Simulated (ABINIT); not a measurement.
**Beyond one shot: GaAs (F-43m)**

Wanted: G0W0 and self-consistent gaps of GaAs (F-43m), with the cost of the cycles.

Calculated with ABINIT 10.8.3; PBE and many-body steps on it, plane waves.

**Experimental background.**

- Gap 1.51 eV: band-edge emission energy from PL (direct gap at Gamma); photoluminescence, 633 nm excitation; 77 K; bulk crystal (MBE GaAs matrix around a thin InAs wetting layer on semi-insulating GaAs (100)) (“Photoluminescence of InAs/GaAs quantum dots under direct two-photon excitation”, 2020, pmc:7331710).

- Gap 1.42 eV: band-edge photoluminescence emission energy of the GaAs substrate; time-integrated photoluminescence; 300 K; bulk crystal ((001) GaAs substrate beneath GaBiAs epilayers) (“Investigation of the anisotropic electron g factor as a probe of the electronic structure of GaBixAs1-x/GaAs epilayers”, 2014, arxiv:1409.8467).

- Gap 1.418 ± 0.005 eV: direct gap E0 at Gamma from PR; modulated photoreflectance, low-field lineshape fit; 300 K; bulk crystal (semi-insulating GaAs(001) reference substrate) (“Evidence of valence band perturbations in GaAsN/GaAs(001): A combined variable-angle spectroscopic ellipsometry and modulated photoreflectance investigation”, 2008, arxiv:0805.2212).

- Gap 1.412 ± 0.01 eV: direct gap E0 at Gamma from ellipsometry; variable-angle spectroscopic ellipsometry, parametric critical-point fit; 300 K; bulk crystal (semi-insulating GaAs(001) reference substrate with native oxide) (“Evidence of valence band perturbations in GaAsN/GaAs(001): A combined variable-angle spectroscopic ellipsometry and modulated photoreflectance investigation”, 2008, arxiv:0805.2212).

Report form: the programs' logs are mostly left out.

## (1) The structure

It takes space group F-43m (No. 216, cubic). Conventional cell: a = 5.654 Å, b = 5.654 Å, c = 5.654 Å, α = 90.00°, β = 90.00°, γ = 90.00°. Nearest to Ga lie 4 As at 2.45 Å. Nearest to As lie 4 Ga at 2.45 Å. Farther neighbours are not listed.

Structure file:

```cif
data_structure
_symmetry_space_group_name_H-M 'F-43m'
_symmetry_Int_Tables_number 216
_cell_length_a 5.6537
_cell_length_b 5.6537
_cell_length_c 5.6537
_cell_angle_alpha 90.000
_cell_angle_beta 90.000
_cell_angle_gamma 90.000
_cell_volume 180.72
loop_
_atom_site_label
_atom_site_type_symbol
_atom_site_symmetry_multiplicity
_atom_site_Wyckoff_symbol
_atom_site_fract_x
_atom_site_fract_y
_atom_site_fract_z
_atom_site_occupancy
Ga1 Ga 4 a 0.00000 0.00000 0.00000 1
As1 As 4 d 0.25000 0.25000 0.75000 1
```

The cell and positions come from the Crystallography Open Database and are kept as given unless a step says otherwise.

## (2) Empty states on the mesh, 4×4×4 mesh, 148 bands

This step: ABINIT 10.8.3; DFT, PBE, plane waves, norm-conserving pseudopotentials.

The sums over transitions need many empty states on a uniform mesh; this step solves for them.

File run.abi:

```
acell 3*1.0 Angstrom
rprim 
  0.000000000000 2.826850000000 2.826850000000
  2.826850000000 0.000000000000 2.826850000000
  2.826850000000 2.826850000000 0.000000000000
ntypat 2
znucl 31 33
natom 2
typat 1 2
xred 
  0.000000000000 0.000000000000 0.000000000000
  0.250000000000 0.250000000000 0.250000000000
pp_dirpath "pseudos"
pseudos "Ga.upf, As.upf"
ecut 45
ngkpt 4 4 4
nshiftk 1
shiftk 0 0 0
kptopt 1
chksymbreak 0
irdden 1
istwfk *1
nband 148
prtvol 0
optdriver 6
gwr_task "HDIAGO"
paral_kgb 0
occopt 1
indata_prefix "in"
outdata_prefix "out"
tmpdata_prefix "tmp"
```

Launch:

```bash
$ OMP_NUM_THREADS=1 mpirun -n 8 abinit run.abi > log
```

Elapsed: 1.8 min, on 8 MPI ranks of Arm Neoverse N1, shared host; peak memory 8.7 GiB; 14 min of CPU time.

Numbers from this step:

* gap: 0.5078 eV
* k of the valence top: 0, 0, 0
* k of the conduction bottom: 0, 0, 0
* least direct gap: 0.5078 eV
* k points computed: 8
* lowest point of the top converged band, above the valence top: 97.4028 eV

On this mesh the gap is 0.508 eV.

The density comes from a self-consistent run that is not shown.

## (3) Screening, 4×4×4 mesh, 140 bands, screening to 163.3 eV

The RPA dielectric matrix is built and inverted for each q.

This step: RPA screening on PBE, plane waves, norm-conserving pseudopotentials.

run.abi: that of step 2 with these lines changed.

```diff
@@ -20,10 +20,11 @@
 chksymbreak 0
-irdden 1
 istwfk *1
-nband 148
-prtvol 0
-optdriver 6
-gwr_task "HDIAGO"
-paral_kgb 0
 occopt 1
+irdwfk 1
+optdriver 3
+nband 140
+ecuteps 6
+inclvkb 2
+awtr 1
+symchi 1
 indata_prefix "in"
```

Elapsed: 65 s, on 8 MPI ranks; peak memory 2 GiB; 8.7 min of CPU time.

This step gave:

| Property | Result |
| --- | --- |
| ε∞ with local fields, on this mesh, along the program's q direction | 140.8 |
| the same without local fields | 149.6 |
| plasma frequency | 36.65 eV |
| plane waves in the screening matrix | 181 |

Local fields lower ε∞ by 6 %. The value itself is an artefact of the mesh, where one narrow direct gap carries too much weight.

## (4) G0W0

The self-energy is evaluated for the states that the input lists, and the levels follow from it, in one-shot runs by the linearised quasiparticle equation.

This step: G0W0 on PBE, plane waves, norm-conserving pseudopotentials.

run.abi: that of step 3 with these lines changed.

```diff
@@ -23,8 +23,15 @@
 irdwfk 1
-optdriver 3
+optdriver 4
 nband 140
+gwcalctyp 0
+ecutsigx 45
+symsigma 1
+nkptgw 1
+kptgw 
+  0.0000000000 0.0000000000 0.0000000000
+bdgw 
+  20 26
 ecuteps 6
-inclvkb 2
-awtr 1
-symchi 1
+irdscr 1
+ppmodel 1
 indata_prefix "in"
```

Wall time 8.2 s (8 MPI ranks); peak memory 1.1 GiB; 65 s of CPU time.

This step gave:

```yaml
g0w0_gap_on_the_points_computed: 1.126 eV
starting_gap_on_the_mesh: 0.5078 eV
k_of_the_valence_top: 0, 0, 0
k_of_the_conduction_bottom: 0, 0, 0
z_at_the_valence_top: 0.8
z_at_the_conduction_bottom: 0.803
least_direct_g0w0_gap_on_the_computed_points: 1.126 eV
```

The gap on the mesh goes from 0.51 eV to 1.13 eV, a correction of +0.62 eV.

## (5) evGW0, cycle 1

This step: evGW0 on PBE, plane waves, norm-conserving pseudopotentials.

run.abi: that of step 4 with these lines changed.

```diff
@@ -25,9 +25,23 @@
 nband 140
-gwcalctyp 0
+gwcalctyp 10
 ecutsigx 45
 symsigma 1
-nkptgw 1
+nkptgw 8
 kptgw 
   0.0000000000 0.0000000000 0.0000000000
+  0.2500000000 0.0000000000 0.0000000000
+  0.5000000000 0.0000000000 0.0000000000
+  0.2500000000 0.2500000000 0.0000000000
+  0.5000000000 0.2500000000 0.0000000000
+  -0.2500000000 0.2500000000 0.0000000000
+  0.5000000000 0.5000000000 0.0000000000
+  -0.2500000000 0.5000000000 0.2500000000
 bdgw 
+  20 26
+  20 26
+  20 26
+  20 26
+  20 26
+  20 26
+  20 26
   20 26
```

It took 80 s on 8 MPI ranks; peak memory 1.9 GiB; 11 min of CPU time.

This step gave:

- quasiparticle gap on the mesh: 1.280 eV
- gap of the density functional on the mesh: 0.5078 eV
- k of the valence top: 0, 0, 0
- k of the conduction bottom: 0, 0, 0
- Z at the valence top: 0.8
- Z at the conduction bottom: 0.803
- least direct quasiparticle gap on the computed points: 1.280 eV

Against G0W0 in ABINIT (4×4×4 mesh, 140 bands, screening to 163.3 eV, Godby-Needs plasmon pole), the gap moves by +0.154 eV. This first cycle still uses the starting levels; it takes the full correction, at all points of the mesh, and its linearised value is 1.126 eV.

## (6) evGW0, cycle 2

The corrected levels of the last cycle go back in.

run.abi: that of step 5 with these lines changed.

```diff
@@ -50,2 +50,3 @@
 ppmodel 1
+irdqps 1
 indata_prefix "in"
```

It took 80 s on 8 MPI ranks; peak memory 1.9 GiB; 11 min of CPU time.

This step gave:

```yaml
quasiparticle_gap_on_the_mesh: 1.182 eV
gap_of_the_density_functional_on_the_mesh: 0.5078 eV
k_of_the_valence_top: 0, 0, 0
k_of_the_conduction_bottom: 0, 0, 0
least_direct_quasiparticle_gap_on_the_computed_points: 1.182 eV
```

Against the cycle before, the gap moves by −0.098 eV.

## (7) evGW0, cycle 3

run.abi is that of step 6.

Run time: 80 s. Hardware: 8 MPI ranks; peak memory 1.9 GiB.

Numbers from this step:

```yaml
quasiparticle_gap_on_the_mesh: 1.194 eV
gap_of_the_density_functional_on_the_mesh: 0.5078 eV
k_of_the_valence_top: 0, 0, 0
k_of_the_conduction_bottom: 0, 0, 0
least_direct_quasiparticle_gap_on_the_computed_points: 1.194 eV
```

Against the cycle before, the gap moves by +0.012 eV.

## (8) evGW0, cycle 4

run.abi is that of step 7.

Run time: 81 s. Hardware: 8 MPI ranks; peak memory 2 GiB.

Numbers from this step:

| Item | Value |
| --- | --- |
| quasiparticle gap on the mesh | 1.193 eV |
| gap of the density functional on the mesh | 0.5078 eV |
| k of the valence top | 0, 0, 0 |
| k of the conduction bottom | 0, 0, 0 |
| least direct quasiparticle gap on the computed points | 1.193 eV |

Against the cycle before, the gap moves by −0.001 eV.

## (9) Screening, 4×4×4 mesh, 140 bands, screening to 163.3 eV

This step: RPA screening on PBE, plane waves, norm-conserving pseudopotentials.

File run.abi:

```
acell 3*1.0 Angstrom
rprim 
  0.000000000000 2.826850000000 2.826850000000
  2.826850000000 0.000000000000 2.826850000000
  2.826850000000 2.826850000000 0.000000000000
ntypat 2
znucl 31 33
natom 2
typat 1 2
xred 
  0.000000000000 0.000000000000 0.000000000000
  0.250000000000 0.250000000000 0.250000000000
pp_dirpath "pseudos"
pseudos "Ga.upf, As.upf"
ecut 45
ngkpt 4 4 4
nshiftk 1
shiftk 0 0 0
kptopt 1
chksymbreak 0
istwfk *1
occopt 1
irdwfk 1
optdriver 3
nband 140
ecuteps 6
inclvkb 2
awtr 1
symchi 1
gwcalctyp 10
mbpt_sciss 0.663 eV
nqptdm 1
qptdm 
  0 0 0
indata_prefix "in"
outdata_prefix "out"
tmpdata_prefix "tmp"
```

Wall time 13 s (8 MPI ranks); peak memory 2 GiB.

This step gave:

```
ε∞ with local fields, on this mesh, along the program's q direction : 71.45
the same without local fields                                       : 74.37
plasma frequency                                                    : 36.65 eV
plane waves in the screening matrix                                 : 181
```

This screening uses the functional's bands under a rigid shift, the mean opening of the cycle before.

## (10) Screening, 4×4×4 mesh, 140 bands, screening to 163.3 eV

This step: RPA screening on PBE from quasiparticle energies, plane waves, norm-conserving pseudopotentials.

run.abi: that of step 9 with these lines changed.

```diff
@@ -29,7 +29,13 @@
 symchi 1
+irdqps 1
 gwcalctyp 10
-mbpt_sciss 0.663 eV
-nqptdm 1
+nqptdm 7
 qptdm 
-  0 0 0
+  0.2500000000 0.0000000000 0.0000000000
+  0.5000000000 0.0000000000 0.0000000000
+  0.2500000000 0.2500000000 0.0000000000
+  0.5000000000 0.2500000000 0.0000000000
+  -0.2500000000 0.2500000000 0.0000000000
+  0.5000000000 0.5000000000 0.0000000000
+  -0.2500000000 0.5000000000 0.2500000000
 indata_prefix "in"
```

File mrgscr.stdin:

```
2
merged
q0_SCR
out_SCR
1
```

Launch:

```bash
$ OMP_NUM_THREADS=1 mpirun -n 8 abinit run.abi > log; mrgscr < mrgscr.stdin
```

Elapsed: 60 s, on 8 MPI ranks; peak memory 1.9 GiB.

Numbers from this step:

| Item | Value |
| --- | --- |
| plasma frequency | 36.65 eV |
| plane waves in the screening matrix | 181 |

This screening reads the quasiparticle levels of the cycle before.

## (11) evGW, cycle 1

This step: evGW on PBE, plane waves, norm-conserving pseudopotentials.

run.abi: that of step 10 with these lines changed.

```diff
@@ -23,12 +23,10 @@
 irdwfk 1
-optdriver 3
+optdriver 4
 nband 140
-ecuteps 6
-inclvkb 2
-awtr 1
-symchi 1
-irdqps 1
 gwcalctyp 10
-nqptdm 7
-qptdm 
+ecutsigx 45
+symsigma 1
+nkptgw 8
+kptgw 
+  0.0000000000 0.0000000000 0.0000000000
   0.2500000000 0.0000000000 0.0000000000
@@ -40,2 +38,15 @@
   -0.2500000000 0.5000000000 0.2500000000
+bdgw 
+  20 26
+  20 26
+  20 26
+  20 26
+  20 26
+  20 26
+  20 26
+  20 26
+ecuteps 6
+irdscr 1
+ppmodel 1
+irdqps 1
 indata_prefix "in"
```

Launch:

```bash
$ OMP_NUM_THREADS=1 mpirun -n 8 abinit run.abi > log
```

It took 80 s on 8 MPI ranks; peak memory 2 GiB; 11 min of CPU time.

Numbers from this step:

| Quantity | Value |
| --- | --- |
| quasiparticle gap on the mesh | 1.253 eV |
| gap of the density functional on the mesh | 0.5078 eV |
| k of the valence top | 0, 0, 0 |
| k of the conduction bottom | 0, 0, 0 |
| least direct quasiparticle gap on the computed points | 1.253 eV |

Against G0W0 in ABINIT (4×4×4 mesh, 140 bands, screening to 163.3 eV, Godby-Needs plasmon pole), the gap moves by +0.127 eV.

## (12) Screening, 4×4×4 mesh, 140 bands, screening to 163.3 eV

This step: RPA screening on PBE, plane waves, norm-conserving pseudopotentials.

File run.abi:

```
acell 3*1.0 Angstrom
rprim 
  0.000000000000 2.826850000000 2.826850000000
  2.826850000000 0.000000000000 2.826850000000
  2.826850000000 2.826850000000 0.000000000000
ntypat 2
znucl 31 33
natom 2
typat 1 2
xred 
  0.000000000000 0.000000000000 0.000000000000
  0.250000000000 0.250000000000 0.250000000000
pp_dirpath "pseudos"
pseudos "Ga.upf, As.upf"
ecut 45
ngkpt 4 4 4
nshiftk 1
shiftk 0 0 0
kptopt 1
chksymbreak 0
istwfk *1
occopt 1
irdwfk 1
optdriver 3
nband 140
ecuteps 6
inclvkb 2
awtr 1
symchi 1
gwcalctyp 10
mbpt_sciss 0.749 eV
nqptdm 1
qptdm 
  0 0 0
indata_prefix "in"
outdata_prefix "out"
tmpdata_prefix "tmp"
```

Elapsed: 13 s, on 8 MPI ranks; peak memory 2 GiB; 1.7 min of CPU time.

Numbers from this step:

```yaml
eps_infinity_with_local_fields_on_this_mesh_along_the_program_s_q_direction: 67.52
the_same_without_local_fields: 70.21
plasma_frequency: 36.65 eV
plane_waves_in_the_screening_matrix: 181
```

This screening uses the functional's bands under a rigid shift, the mean opening of the cycle before.

## (13) Screening, 4×4×4 mesh, 140 bands, screening to 163.3 eV

This step: RPA screening on PBE from quasiparticle energies, plane waves, norm-conserving pseudopotentials.

run.abi: that of step 12 with these lines changed.

```diff
@@ -29,7 +29,13 @@
 symchi 1
+irdqps 1
 gwcalctyp 10
-mbpt_sciss 0.749 eV
-nqptdm 1
+nqptdm 7
 qptdm 
-  0 0 0
+  0.2500000000 0.0000000000 0.0000000000
+  0.5000000000 0.0000000000 0.0000000000
+  0.2500000000 0.2500000000 0.0000000000
+  0.5000000000 0.2500000000 0.0000000000
+  -0.2500000000 0.2500000000 0.0000000000
+  0.5000000000 0.5000000000 0.0000000000
+  -0.2500000000 0.5000000000 0.2500000000
 indata_prefix "in"
```

mrgscr.stdin is that of step 10.

Launch:

```bash
$ OMP_NUM_THREADS=1 mpirun -n 8 abinit run.abi > log; mrgscr < mrgscr.stdin
```

Wall time 58 s (8 MPI ranks); peak memory 1.9 GiB.

Numbers from this step:

```yaml
plasma_frequency: 36.65 eV
plane_waves_in_the_screening_matrix: 181
```

This screening reads the quasiparticle levels of the cycle before.

## (14) evGW, cycle 2

This step: evGW on PBE, plane waves, norm-conserving pseudopotentials.

run.abi: that of step 13 with these lines changed.

```diff
@@ -23,12 +23,10 @@
 irdwfk 1
-optdriver 3
+optdriver 4
 nband 140
-ecuteps 6
-inclvkb 2
-awtr 1
-symchi 1
-irdqps 1
 gwcalctyp 10
-nqptdm 7
-qptdm 
+ecutsigx 45
+symsigma 1
+nkptgw 8
+kptgw 
+  0.0000000000 0.0000000000 0.0000000000
   0.2500000000 0.0000000000 0.0000000000
@@ -40,2 +38,15 @@
   -0.2500000000 0.5000000000 0.2500000000
+bdgw 
+  20 26
+  20 26
+  20 26
+  20 26
+  20 26
+  20 26
+  20 26
+  20 26
+ecuteps 6
+irdscr 1
+ppmodel 1
+irdqps 1
 indata_prefix "in"
```

Launch:

```bash
$ OMP_NUM_THREADS=1 mpirun -n 8 abinit run.abi > log
```

Wall time 80 s (8 MPI ranks); peak memory 1.9 GiB; 11 min of CPU time.

Numbers from this step:

* quasiparticle gap on the mesh: 1.255 eV
* gap of the density functional on the mesh: 0.5078 eV
* k of the valence top: 0, 0, 0
* k of the conduction bottom: 0, 0, 0
* least direct quasiparticle gap on the computed points: 1.255 eV

Against the cycle before, the gap moves by +0.002 eV.

## (15) The runs together

Times are wall times on 8 MPI ranks of Arm Neoverse N1, shared host, good to a factor of about two. A run's time includes the screening step that it read.

| run | mesh | bands | screening cutoff (eV) | DFT gap (eV) | gap on the mesh (eV) | direct (eV) | ε∞ used | time |
| --- | --- | --- | --- | --- | --- | --- | --- | --- |
| G0W0 | 4×4×4 | 140 | 163.3 | 0.508 | 1.126 | 1.126 | 140.78 | 74 s |
| evGW0, cycle 1 | 4×4×4 | 140 | 163.3 | 0.508 | 1.280 | 1.280 | 140.78 | 2.4 min |
| evGW0, cycle 2 | 4×4×4 | 140 | 163.3 | 0.508 | 1.182 | 1.182 | 140.78 | 2.4 min |
| evGW0, cycle 3 | 4×4×4 | 140 | 163.3 | 0.508 | 1.194 | 1.194 | 140.78 | 2.4 min |
| evGW0, cycle 4 | 4×4×4 | 140 | 163.3 | 0.508 | 1.193 | 1.193 | 140.78 | 2.4 min |
| evGW, cycle 1 | 4×4×4 | 140 | 163.3 | 0.508 | 1.253 | 1.253 | 71.45 | 2.6 min |
| evGW, cycle 2 | 4×4×4 | 140 | 163.3 | 0.508 | 1.255 | 1.255 | 67.52 | 2.5 min |

## (16) Outcome

```json
{"G0W0": "1.126 eV", "evGW0, cycle 1": "1.280 eV", "evGW0, cycle 2": "1.182 eV", "evGW0, cycle 3": "1.194 eV", "evGW0, cycle 4": "1.193 eV", "evGW, cycle 1": "1.253 eV", "evGW, cycle 2": "1.255 eV", "known limits": "not at the basis limit; mesh may overstate the screening; screening runs away on this mesh; no spin-orbit coupling; coarse k mesh"}
```

In words: Only the bands that the input lists are updated; the others, empty or deep, keep the functional's energies or take a rigid shift. The evGW loop starts from the last levels of evGW0, so its cycles and time come on top of those. evGW0 ends at 1.19 eV, +0.07 eV from G0W0, after 4 cycles that took 5.4 min beside the first screening; the last moved the gap by 0.001 eV. evGW ends at 1.25 eV, +0.13 eV from G0W0, after 2 cycles that took 5.1 min beside the first screening; the last moved the gap by 0.002 eV. The first cycle of evGW0 takes the full correction, without the factor Z, so it overshoots the one-shot value. Against experiment, by evGW, cycle 2: the direct gap of 1.25 eV lies −0.26 eV from the measured 1.51 eV (exciton, 77 K, 2020); the direct gap of 1.25 eV lies −0.17 eV from the measured 1.42 eV (exciton, 300 K, 2014); the direct gap of 1.25 eV lies −0.16 eV from the measured 1.418 ± 0.005 eV (direct, 300 K, 2008); the direct gap of 1.25 eV lies −0.16 eV from the measured 1.412 ± 0.01 eV (direct, 300 K, 2008). An exciton line or allowed optical edge lies below the quasiparticle gap by the binding energy; a forbidden edge can push the onset above it. These are gaps on the mesh, at modest bands and cutoff. The calculation has static nuclei and no excitons; a measured gap holds zero-point and thermal motion, which mostly lowers it. Bands and cutoff are finite, so the gap is not at the basis limit. The miss can reach some tenths of an eV and take either sign; the mesh is an error of its own. The 4×4×4 mesh is coarse for this cell, which bears on the long-range parts of exchange and screening. For the PBE start: The RPA ε∞ on this mesh reaches over 25; with a narrow direct gap a coarse mesh can overstate it, and the correction is then too small. For the PBE start: On this mesh the RPA ε∞ passes 90, more than nearly any semiconductor shows; a coarse mesh does this where one point with a narrow direct gap carries much weight. The screening is then too strong, and the G0W0 gap should not be taken as the material's. In the updated screening the q = 0 part is built from Kohn-Sham bands under a rigid shift, the other q from the quasiparticle levels. The many-body steps are scalar-relativistic: spin-orbit coupling is not in them.

[Paths, hosts, dates, memory and timing lines, banners, echoed tables and standing remarks are left out of the program output.]

[Logs are printed without paths, hosts, clocks, repeated set-up lines and the standing remarks that a program may print on its own settings, such as how far it seeks lower states.]

[Runs of the session that timed out or met a known fault of the program may be left out.]

[Hosts, paths, dates, database ids (printed as entryN), source tags and the programs' standing remarks are cut or masked in the printed files.]

[G0W0 gaps are taken among the corrected bands and points alone; a level outside them can change the order at an edge.]

[Where the unnamed code stands beside ABINIT at settings called matched, ABINIT's density can come from a denser mesh and the files from another edition; pairs whose starting gaps differed by over 0.03 eV were left out, so agreement reads better than it is.]
